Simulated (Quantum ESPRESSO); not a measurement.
# Bands by layer and vacuum level of bilayer GaS, part 7 of 7

How far below the vacuum do the levels of bilayer GaS lie, and where along the normal do they sit?

Quantum ESPRESSO 7.5; DFT, PBEsol, plane waves, ultrasoft GBRV pseudopotentials, scalar-relativistic (the session's first sound run).

So far, gap on the k-mesh (eV): step 3 (relaxation) 1.87; step 4 (self-consistent run) 1.84; step 7 (with spin–orbit coupling: self-consistent run) 1.84.

**10. Other settings: self-consistent run: ecutrho = 240.0**

This step: DFT, PBEsol, plane waves, ultrasoft GBRV pseudopotentials, scalar-relativistic; changed: ecutrho = 240.0 (Quantum ESPRESSO 7.5).

Some settings are changed to see whether the read-outs move.

File scf.in:

```
&control
  calculation = 'scf'
  prefix = 'pes'
  outdir = './tmp'
  pseudo_dir = './pp'
  tprnfor = .true.
/
&system
  ibrav = 0
  nat = 8
  ntyp = 2
  ecutwfc = 40.0
  ecutrho = 240.0
  occupations = 'smearing'
  nbnd = 61
  smearing = 'fd'
  degauss = 0.00147
/
&electrons
  conv_thr = 4.8e-08
  mixing_beta = 0.3
  electron_maxstep = 120
  mixing_mode = 'local-TF'
/
ATOMIC_SPECIES
S 32.0600 s_pbesol_v1.4.uspp.F.UPF
Ga 69.7230 ga_pbesol_v1.4.uspp.F.UPF
CELL_PARAMETERS angstrom
 3.584999900 0.000000000 0.000000000
 -1.792499950 3.104699540 0.000000000
 0.000000000 0.000000000 27.400000080
ATOMIC_POSITIONS crystal
S 0.333333330 0.666666670 0.719914300
Ga 0.666666670 0.333333330 0.680746860
Ga 0.666666670 0.333333330 0.592277780
S 0.333333330 0.666666670 0.553255340
S 0.666666670 0.333333330 0.446744660
Ga 0.333333330 0.666666670 0.407722220
Ga 0.333333330 0.666666670 0.319253140
S 0.666666670 0.333333330 0.280085700
K_POINTS automatic
12 12 1 0 0 0
```

Run with:

```console
$ OMP_NUM_THREADS=1 mpirun -n 4 pw.x -nk 4 -in scf.in > scf.out
```

What it wrote:

```text
[banner, memory and clock lines left out]
Program PWSCF v.7.5 starts

          URL

     Message from routine setup:
     using ibrav=0 with symmetry is DISCOURAGED, use correct ibrav instead

     G-vector sticks info

     bravais-lattice index     =            0
     lattice parameter (alat)  =       6.7747  a.u.
     unit-cell volume          =    2058.0499 (a.u.)^3
     number of atoms/cell      =            8
     number of atomic types    =            2
     number of electrons       =       100.00
     number of Kohn-Sham states=           61
     kinetic-energy cutoff     =      40.0000  Ry
     charge density cutoff     =     240.0000  Ry
     scf convergence threshold =      4.8E-08
     mixing beta               =       0.3000
     number of iterations used =            8  local-TF  mixing
     Exchange-correlation= SLA  PW   PSX  PSC
                           (   1   4  10   8   0   0   0)

     celldm(1)=   6.774668  celldm(2)=   0.000000  celldm(3)=   0.000000
     celldm(4)=   0.000000  celldm(5)=   0.000000  celldm(6)=   0.000000

     crystal axes: (cart. coord. in units of alat)
               a(1) = (   1.000000   0.000000   0.000000 )
               a(2) = (  -0.500000   0.866025   0.000000 )
               a(3) = (   0.000000   0.000000   7.642957 )

     reciprocal axes: (cart. coord. in units 2 pi/alat)
               b(1) = (  1.000000  0.577351 -0.000000 )
               b(2) = (  0.000000  1.154701  0.000000 )
               b(3) = (  0.000000 -0.000000  0.130839 )

     PseudoPot. # 1 for S  read from file:
     ./pp/s_pbesol_v1.4.uspp.F.UPF
     Pseudo is Ultrasoft + core correction, Zval =  6.0
     Generated by new atomic code, or converted to UPF format
     Using radial grid of  907 points,  6 beta functions with:
                l(1) =   0
                l(2) =   0
                l(3) =   1
                l(4) =   1
                l(5) =   2
                l(6) =   2
     Q(r) pseudized with  8 coefficients,  rinner =    1.300   1.300   1.300
                                                       1.300   1.300

     PseudoPot. # 2 for Ga read from file:
     ./pp/ga_pbesol_v1.4.uspp.F.UPF
     Pseudo is Ultrasoft + core correction, Zval = 19.0
     Generated by new atomic code, or converted to UPF format
     Using radial grid of  871 points,  6 beta functions with:
                l(1) =   0
                l(2) =   0
                l(3) =   1
                l(4) =   1
                l(5) =   2
                l(6) =   2
     Q(r) pseudized with  8 coefficients,  rinner =    1.250   1.250   1.250
                                                       1.250   1.250

     atomic species   valence    mass     pseudopotential
     S                 6.00    32.06000     S ( 1.00)
     Ga               19.00    69.72300     Ga( 1.00)

     12 Sym. Ops., with inversion, found

   Cartesian axes

     site n.     atom                  positions (alat units)
         1        S      tau(   1) = (  -0.0000000   0.5773500   5.5022740  )
         2        Ga     tau(   2) = (   0.5000000   0.2886750   5.2029190  )
         3        Ga     tau(   3) = (   0.5000000   0.2886750   4.5267536  )
         4        S      tau(   4) = (  -0.0000000   0.5773500   4.2285068  )
         5        S      tau(   5) = (   0.5000000   0.2886750   3.4144502  )
         6        Ga     tau(   6) = (  -0.0000000   0.5773500   3.1162034  )
         7        Ga     tau(   7) = (  -0.0000000   0.5773500   2.4400380  )
         8        S      tau(   8) = (   0.5000000   0.2886750   2.1406830  )

     number of k points=    19  Fermi-Dirac smearing, width (Ry)=  0.0015
                       cart. coord. in units 2pi/alat
        k(    1) = (   0.0000000   0.0000000   0.0000000), wk =   0.0138889
        k(    2) = (   0.0000000   0.0962251   0.0000000), wk =   0.0833333
        k(    3) = (   0.0000000   0.1924502   0.0000000), wk =   0.0833333
        k(    4) = (   0.0000000   0.2886753   0.0000000), wk =   0.0833333
        k(    5) = (   0.0000000   0.3849004   0.0000000), wk =   0.0833333
        k(    6) = (   0.0000000   0.4811254   0.0000000), wk =   0.0833333
        k(    7) = (   0.0000000  -0.5773505   0.0000000), wk =   0.0416667
        k(    8) = (   0.0833333   0.1443376   0.0000000), wk =   0.0833333
        k(    9) = (   0.0833333   0.2405627   0.0000000), wk =   0.1666667
        k(   10) = (   0.0833333   0.3367878   0.0000000), wk =   0.1666667
        k(   11) = (   0.0833333   0.4330129   0.0000000), wk =   0.1666667
        k(   12) = (   0.0833333   0.5292380   0.0000000), wk =   0.1666667
        k(   13) = (   0.1666667   0.2886753   0.0000000), wk =   0.0833333
        k(   14) = (   0.1666667   0.3849004   0.0000000), wk =   0.1666667
        k(   15) = (   0.1666667   0.4811254   0.0000000), wk =   0.1666667
        k(   16) = (   0.1666667   0.5773505   0.0000000), wk =   0.0833333
        k(   17) = (   0.2500000   0.4330129   0.0000000), wk =   0.0833333
        k(   18) = (   0.2500000   0.5292380   0.0000000), wk =   0.1666667
        k(   19) = (   0.3333333   0.5773505   0.0000000), wk =   0.0277778

     Dense  grid:   129183 G-vectors     FFT dimensions: (  36,  36, 256)

     Smooth grid:    70463 G-vectors     FFT dimensions: (  27,  27, 216)

     Initial potential from superposition of free atoms

     starting charge      95.9999, renormalised to     100.0000

     negative rho (up, down):  7.847E-04 0.000E+00
     Starting wfcs are   64 randomized atomic wfcs

     per-process dynamical memory:   130.1 Mb

     Self-consistent Calculation

     iteration #  1     ecut=    40.00 Ry     beta= 0.30
     Davidson diagonalization with overlap
     ethr =  1.00E-02,  avg # of iterations =  4.9

     negative rho (up, down):  1.734E-03 0.000E+00

     total energy              =   -1757.14961168 Ry
     estimated scf accuracy    <      18.42708820 Ry

     iteration #  2     ecut=    40.00 Ry     beta= 0.30
     Davidson diagonalization with overlap
     ethr =  1.00E-02,  avg # of iterations =  1.4

     negative rho (up, down):  7.328E-03 0.000E+00

     total energy              =   -1755.70297783 Ry
     estimated scf accuracy    <       5.53320059 Ry

     iteration #  3     ecut=    40.00 Ry     beta= 0.30
     Davidson diagonalization with overlap
     ethr =  5.53E-03,  avg # of iterations =  2.0

     negative rho (up, down):  1.849E-02 0.000E+00

     total energy              =   -1756.24132458 Ry
     estimated scf accuracy    <       0.49160321 Ry

     iteration #  4     ecut=    40.00 Ry     beta= 0.30
[...]
Davidson diagonalization with overlap
     ethr =  4.83E-07,  avg # of iterations =  3.7

     negative rho (up, down):  2.672E-04 0.000E+00

     total energy              =   -1756.39007199 Ry
     estimated scf accuracy    <       0.00004474 Ry

     iteration # 13     ecut=    40.00 Ry     beta= 0.30
     Davidson diagonalization with overlap
     c_bands:  1 eigenvalues not converged
     ethr =  4.47E-08,  avg # of iterations =  9.5

     negative rho (up, down):  1.085E-04 0.000E+00

     total energy              =   -1756.39003001 Ry
     estimated scf accuracy    <       0.00013670 Ry

     iteration # 14     ecut=    40.00 Ry     beta= 0.30
     Davidson diagonalization with overlap
     ethr =  4.47E-08,  avg # of iterations =  2.0

     negative rho (up, down):  1.785E-05 0.000E+00

     total energy              =   -1756.39006002 Ry
     estimated scf accuracy    <       0.00000137 Ry

     iteration # 15     ecut=    40.00 Ry     beta= 0.30
     Davidson diagonalization with overlap
     ethr =  1.37E-09,  avg # of iterations =  4.2

     negative rho (up, down):  1.009E-05 0.000E+00

     total energy              =   -1756.39005937 Ry
     estimated scf accuracy    <       0.00000187 Ry

     iteration # 16     ecut=    40.00 Ry     beta= 0.30
     Davidson diagonalization with overlap
     ethr =  1.37E-09,  avg # of iterations =  2.0

     negative rho (up, down):  6.661E-06 0.000E+00

     total energy              =   -1756.39005964 Ry
     estimated scf accuracy    <       0.00000014 Ry

     iteration # 17     ecut=    40.00 Ry     beta= 0.30
     Davidson diagonalization with overlap
     ethr =  1.44E-10,  avg # of iterations =  2.5

     negative rho (up, down):  1.858E-05 0.000E+00

     total energy              =   -1756.39005978 Ry
     estimated scf accuracy    <       0.00000018 Ry

     iteration # 18     ecut=    40.00 Ry     beta= 0.30
     Davidson diagonalization with overlap
     ethr =  1.44E-10,  avg # of iterations =  2.0

     negative rho (up, down):  3.199E-05 0.000E+00

     End of self-consistent calculation

          k = 0.0000 0.0000 0.0000 (  8769 PWs)   bands (ev):

   -92.6367 -92.6367 -92.6366 -92.6366 -92.6184 -92.6184 -92.6183 -92.6183
   -92.5980 -92.5979 -92.5733 -92.5731 -13.4793 -13.4747 -13.3159 -13.3159
   -13.3157 -13.3157 -13.2481 -13.2481 -13.2481 -13.2481 -13.2251 -13.2251
   -13.2251 -13.2251 -13.2165 -13.1925 -13.0663 -13.0663 -13.0662 -13.0662
   -12.7807 -12.6252 -12.3732 -12.2461  -5.4961  -5.1854  -2.9060  -2.1795
    -0.2058  -0.2058  -0.0919  -0.0919  -0.0327  -0.0327   0.0194   0.0194
     0.3400   1.1743   3.2217   3.6308   4.2019   4.3822   5.9946   5.9946
     6.0828   6.0828   6.5485   6.6953   7.4893

          k = 0.0000 0.0962 0.0000 (  8745 PWs)   bands (ev):

   -92.6366 -92.6366 -92.6366 -92.6366 -92.6184 -92.6184 -92.6183 -92.6183
   -92.5980 -92.5978 -92.5733 -92.5731 -13.4855 -13.4793 -13.3469 -13.3395
   -13.3157 -13.3139 -13.3136 -13.3078 -13.2439 -13.2438 -13.2287 -13.2285
   -13.2225 -13.2225 -13.1567 -13.1481 -13.0668 -13.0667 -13.0586 -13.0585
   -12.6761 -12.5241 -12.2924 -12.1665  -5.4338  -5.1398  -2.8711  -2.2312
    -0.6923  -0.6375  -0.5302  -0.4989  -0.3266  -0.2057  -0.1390  -0.0783
     0.5102   1.2040   3.6651   3.9786   4.5969   4.7673   5.6660   5.7787
     6.1457   6.2233   6.6280   6.7720   6.9667

          k = 0.0000 0.1925 0.0000 (  8758 PWs)   bands (ev):

   -92.6368 -92.6367 -92.6366 -92.6366 -92.6185 -92.6185 -92.6183 -92.6183
   -92.5980 -92.5978 -92.5732 -92.5732 -13.5105 -13.5000 -13.4003 -13.3848
[...]
6.4733   6.4811   6.5083   6.6905   7.0112

          k = 0.0000 0.2887 0.0000 (  8790 PWs)   bands (ev):

[...]
6.3914   6.5663   6.6777   7.4329   7.5647

          k = 0.0000 0.3849 0.0000 (  8790 PWs)   bands (ev):

[...]
6.0682   6.1839   6.6642   6.8405   8.0650

          k = 0.0000 0.4811 0.0000 (  8824 PWs)   bands (ev):

[...]
5.7489   5.8014   6.5889   6.8251   8.4568

          k = 0.0000-0.5774 0.0000 (  8818 PWs)   bands (ev):

[...]
5.6354   5.6929   6.5534   6.8082   8.3923

          k = 0.0833 0.1443 0.0000 (  8765 PWs)   bands (ev):

[...]
6.4535   6.4780   6.5657   6.7705   6.9562

          k = 0.0833 0.2406 0.0000 (  8781 PWs)   bands (ev):

[...]
6.4087   6.5789   6.6085   6.7756   7.2707

          k = 0.0833 0.3368 0.0000 (  8795 PWs)   bands (ev):

[...]
6.2358   6.3714   6.5087   6.5548   7.7543

          k = 0.0833 0.4330 0.0000 (  8791 PWs)   bands (ev):

[...]
5.9848   6.0715   6.3739   6.4859   8.4925

          k = 0.0833 0.5292 0.0000 (  8822 PWs)   bands (ev):

[...]
5.6681   5.8853   6.3977   6.4774   8.5231

          k = 0.1667 0.2887 0.0000 (  8793 PWs)   bands (ev):

[...]
6.6980   6.7103   6.7534   6.8150   7.2736

          k = 0.1667 0.3849 0.0000 (  8773 PWs)   bands (ev):

[...]
6.4917   6.6527   6.6861   6.8310   7.7780

          k = 0.1667 0.4811 0.0000 (  8785 PWs)   bands (ev):

[...]
6.2956   6.3664   6.4851   6.6710   7.9646

          k = 0.1667 0.5774 0.0000 (  8806 PWs)   bands (ev):

[...]
6.1675   6.3078   6.4795   6.5489   7.8439

          k = 0.2500 0.4330 0.0000 (  8775 PWs)   bands (ev):

[...]
6.6089   6.9492   7.2460   7.3274   8.1936

          k = 0.2500 0.5292 0.0000 (  8805 PWs)   bands (ev):

[...]
-0.4887  -0.2760   3.4420   3.7296   4.5523   4.7579   5.6231   5.8850
     6.3820   6.9200   7.3320   7.5445   8.4297

          k = 0.3333 0.5774 0.0000 (  8817 PWs)   bands (ev):

   -92.6371 -92.6370 -92.6370 -92.6369 -92.6188 -92.6188 -92.6188 -92.6187
   -92.5979 -92.5979 -92.5731 -92.5731 -13.6128 -13.6128 -13.5380 -13.5380
   -13.3855 -13.3855 -13.3260 -13.3255 -13.2328 -13.2328 -13.2023 -13.2023
   -13.1842 -13.1841 -13.1046 -13.1041 -13.0928 -13.0928 -12.9414 -12.9414
   -10.6501 -10.6501 -10.5253 -10.5253  -5.9506  -5.9506  -5.0652  -5.0652
    -3.6224  -3.4655  -3.1688  -3.0197  -1.5647  -1.5647  -0.9461  -0.9461
    -0.4703  -0.4703   3.2410   3.5960   4.7436   4.7436   5.8104   5.8104
     6.1658   6.9455   8.0642   8.0643   8.9397

     the Fermi energy is     1.9694 ev

!    total energy              =   -1756.39005974 Ry
     estimated scf accuracy    <       0.00000002 Ry
     smearing contrib. (-TS)   =       0.00000000 Ry
     internal energy E=F+TS    =   -1756.39005974 Ry

     The total energy is F=E-TS. E is the sum of the following terms:
     one-electron contribution =   -8149.02815901 Ry
     hartree contribution      =    4086.61151083 Ry
     xc contribution           =    -225.48739321 Ry
     ewald contribution        =    2531.51398165 Ry

     convergence has been achieved in  18 iterations

     negative rho (up, down):  3.199E-05 0.000E+00

     Forces acting on atoms (cartesian axes, Ry/au):

     atom    1 type  1   force =     0.00000000   -0.00000000    0.00258197
     atom    2 type  2   force =     0.00000000    0.00000000    0.00103502
     atom    3 type  2   force =     0.00000000    0.00000000    0.00087757
     atom    4 type  1   force =     0.00000000   -0.00000000    0.00028378
     atom    5 type  1   force =     0.00000000    0.00000000   -0.00028378
     atom    6 type  2   force =     0.00000000    0.00000000   -0.00087757
     atom    7 type  2   force =     0.00000000    0.00000000   -0.00103502
     atom    8 type  1   force =     0.00000000    0.00000000   -0.00258197

     Total force =     0.004145     Total SCF correction =     0.000959
     SCF correction compared to forces is large: reduce conv_thr to get better values

     XML data file, charge density, pseudopotentials, collected wavefunctions

                                        0.00s GPU  (     553 calls)
```

Wall time 2.5 min (4 MPI ranks of Arm Neoverse V1, shared host).

This step gave:

```yaml
free_energy: -23896.9042 eV
fermi_energy: 1.969 eV
gap_on_the_k_mesh: 1.839 eV
```

Against step 4 (now other density grid), the gap on the k-mesh stays at 1.84 eV and the free energy stays within 0.05 meV an atom. The gap on the k-mesh moves by under 1 % between these two settings.

**11. Other settings: planar potential: ecutrho = 240.0**

pp.x writes the bare plus Hartree potential and average.x takes its planar mean, whose flat part in the vacuum is the vacuum level.

File pp.in:

```
&inputpp
  prefix = 'pes'
  outdir = './tmp'
  filplot = 'v.dat'
  plot_num = 11
/
```

File average.in:

```
1
v.dat
1.0
400
3
3.779
```

Run with:

```console
$ OMP_NUM_THREADS=1 pp.x -in pp.in > pp.out
$ OMP_NUM_THREADS=1 average.x < average.in > average.out
```

What it wrote:

```text
[banner, memory and clock lines left out]
Program POST-PROC v.7.5 starts

          URL

     ./tmp/pes.save/

     IMPORTANT: XC functional enforced from input :
     Exchange-correlation= PBESOL
                           (   1   4  10   8   0   0   0)
     Any further DFT definition will be discarded
     Please, verify this is what you really want

     G-vector sticks info

     negative rho (up, down):  3.199E-05 0.000E+00

     Calling punch_plot, plot_num =  11
     Writing data to file  v.dat
     Message from routine chdens:
     namelist plot not found or invalid, exiting
```

Wall time 2.7 s (1 MPI rank).

Numbers from this step:

```yaml
ionisation_potential_upper_face: 5.826 eV
ionisation_potential_lower_face: 5.826 eV
```

From the valence-band maximum. The planar mean, electrostatic potential by z:

```
z (Å)  planar mean, electrostatic potential (eV)
    0                                       5.83
    1                                       5.83
    2                                       5.83
    3                                       5.83
    4                                       5.83
    5                                       5.82
    6                                       5.60
    7                                      0.718
    8                                      -10.2
    9                                      -7.09
   10                                       2.43
   11                                      -7.86
   12                                      -10.8
   13                                       1.83
   14                                       4.54
   15                                      -9.48
   16                                      -9.09
   17                                      0.209
   18                                      -1.36
   19                                      -8.93
   20                                      -7.49
   21                                       5.03
   22                                       5.79
   23                                       5.82
   24                                       5.83
   25                                       5.83
   26                                       5.83
   27                                       5.83
```

**12. What came out**

```
ionisation potential          : 5.83 eV
electron affinity (Kohn–Sham) : 3.99 eV
```

The valence top of bilayer GaS lies 5.83 eV below the vacuum and the lowest empty level 3.99 eV without spin–orbit coupling (5.83 and 3.99 eV with it). The gap on the path is indirect, from a point between K and Γ to M. The scalar-relativistic gap is 0.37 eV wider than in the crystal as given, the usual direction, since the bands that disperse along the stacking narrow in few sheets; relaxation of the sheet may add to it. The in-plane lattice is the parent's, not this functional's own, and band edges are sensitive to such strain. The affinity uses the Kohn–Sham gap, which is too small, so the true affinity is lower and the true ionisation potential usually higher.

[Logs are printed without paths, hosts, clocks, repeated set-up lines and the standing remarks that a program may print on its own settings, such as how far it seeks lower states.]

[Hosts, paths, dates, database ids (printed as entryN), source tags and the programs' standing remarks are cut or masked in the printed files.]

[Maps of the electrostatic potential energy from the unnamed code leave out the sawtooth potential of an applied field or a dipole correction, so their vacuum need not be flat; work functions include it.]
